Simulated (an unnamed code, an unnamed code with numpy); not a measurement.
# GaS: pressure against V/V0, fitted and tested on a withheld row

System: GaS, 2 Ga and 2 S in the cell, space group R-3m. Cell as run: a = 8.216, b = 8.216, c = 8.216 Å, angles 25.2, 25.2, 25.2°, 4 atoms. From the study “GaS: band edges against volume”.

Method: DFT PBEsol, scalar-relativistic, plane waves, PAW (unnamed code). Settings shared by all rows: cutoff 420 eV, 9×9×9 k-mesh. Semilocal functionals usually give gaps that are too small, and light masses that are too light along with them. Spin–orbit coupling is left out, which can shift and split bands of the heavier elements. If the crystal is layered, the relaxed spacing and all that follows from it lack the dispersion forces that bind the layers.

Computed values, one withheld:

```csv
V/V0,pressure (GPa)
0.85,7.02
0.9,3.32
0.94,1.40
0.97,0.50
1.03,-0.20
1.06,?
```

What pressure should the row at V/V0 = 1.06 hold? Fit a suitable law to the other rows.

**Law.** The bulk modulus is B = −dP/d ln V, and it changes with volume, so the pressure is fitted as a parabola in u = ln(V/0.97). In symbols, P = c0 + c1 u + c2 u², with pressure in GPa.

**Fit.** Least squares on 5 rows gives c0 = 0.48054, c1 = -23.1796 and c2 = 199.103.

```csv
V/V0,u,computed,fit,computed − fit
0.85,-0.13206,7.02,7.014,0.006
0.9,-0.074901,3.32,3.334,-0.014
0.94,-0.031416,1.40,1.405,-0.005
0.97,0,0.50,0.481,0.019
1.03,0.060018,-0.20,-0.193,-0.007
```

At V = 0.97, where u = 0, the slope gives B = −dP/d ln V = 23.2 GPa. The fit crosses zero pressure at u = 0.027, V = 0.9965.

**Prediction.** At V/V0 = 1.06, u = 0.088728, so the law predicts -0.009 GPa. The computed value is -0.24 GPa, 0.231 below the prediction. The row lies beyond the fitted rows, so this is an extrapolation. The miss is 20 times the rms residual of the fit, 0.012.

So the prediction fails: the law follows the fitted rows but not this one.

Wall times in the study that this comes from, which may hold more runs than are used here (unnamed code, PBEsol, GaS, 4 atoms, cutoff 420 eV), all on 4 threads of Arm Neoverse N1, shared host:

| run | k-mesh | dense mesh | runs | wall time |
| --- | --- | --- | --- | --- |
| SCF | 6×6×6 | – | 1 | 1.8 s |
| cell relaxation | 9×9×9 | – | 8 | 18 to 31 s each |
| SCF, dense-mesh levels and bands, from a saved state | 9×9×9 | 18×18×18 | 6 | 19 to 26 s each |
| SCF and states at listed k-points, from a saved state | 9×9×9 | – | 10 | 3.6 to 12 s each |

[Launcher and loader lines and one remark on files are left out of these logs.]

[Logs are printed without paths, hosts, clocks, repeated set-up lines and the standing remarks that a program may print on its own settings, such as how far it seeks lower states.]

[Hosts, paths, dates, database ids (printed as entryN), source tags and the programs' standing remarks are cut or masked in the printed files.]
